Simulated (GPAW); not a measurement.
ZnGeP2 (I-42d), treated twice.

The database entry behind the starting cell differs from later determinations by our own check (c about 0.5 % long), so it need not match the best structure at ambient conditions.

```cif
data_structure
_symmetry_space_group_name_H-M 'P 1'
_symmetry_Int_Tables_number 1
_cell_length_a 6.6219
_cell_length_b 6.6219
_cell_length_c 6.6219
_cell_angle_alpha 131.306
_cell_angle_beta 131.306
_cell_angle_gamma 71.328
_cell_volume 160.39
loop_
_atom_site_label
_atom_site_type_symbol
_atom_site_fract_x
_atom_site_fract_y
_atom_site_fract_z
_atom_site_occupancy
Zn1 Zn 0.00000 0.00000 0.00000 1
Zn2 Zn 0.75000 0.25000 0.50000 1
Ge3 Ge 0.50000 0.50000 0.00000 1
Ge4 Ge 0.25000 0.75000 0.50000 1
P5 P 0.37500 0.38900 0.51400 1
P6 P 0.61100 0.12500 0.98600 1
P7 P 0.87500 0.86100 0.48600 1
P8 P 0.13900 0.62500 0.01400 1
```

The cell and positions come from the Crystallography Open Database and are kept as given unless a step says otherwise.

The first (GPAW, G0W0 on PBE, PAW, 4×4×4 mesh, 128 bands, screening to 50 eV, Godby-Needs plasmon pole) moved the gap on the mesh from 1.40 eV to 1.83 eV.

Q: What gap does the second give (GPAW, G0W0 on PBE, PAW, 4×4×4 mesh, 128 bands, screening to 50 eV, full frequency, Hilbert transform)?

1.86 eV, that is +0.03 eV from the first. These two treatments agree here; that need not hold for other pole counts or grids.

These stock PAW sets were not made for GW; the filled d or f shell of Ge lies in the frozen core, which bears on start and correction.

In the G0W0 run levels were corrected at 2 k points alone, so a gap called «on the mesh» is the least over those, and an edge elsewhere would be missed.

Measured cost of this study's runs, whether or not they are used above (GPAW, PBE, ZnGeP2, 8 atoms, k-mesh 4×4×4, cutoff 600 eV), all on 4 MPI ranks of Arm Neoverse V1, shared host:

| run | bands | screening cutoff | frequencies | wall time |
| --- | --- | --- | --- | --- |
| states at fixed density | 138 | – | – | 3 min |
| G0W0 | 128 | 50 eV | plasmon pole | 7.3 min |
| G0W0 | 128 | 50 eV | full frequency | 8.4 min |

Each time is that of one step. Some steps read the files of earlier runs, which need not all be listed here.

[Paths, hosts, dates, memory and timing lines, banners, echoed tables and standing remarks are left out of the program output.]

[Logs are printed without paths, hosts, clocks, repeated set-up lines and the standing remarks that a program may print on its own settings, such as how far it seeks lower states.]

[Runs of the session that timed out or met a known fault of the program may be left out.]

[Hosts, paths, dates, database ids (printed as entryN), source tags and the programs' standing remarks are cut or masked in the printed files.]
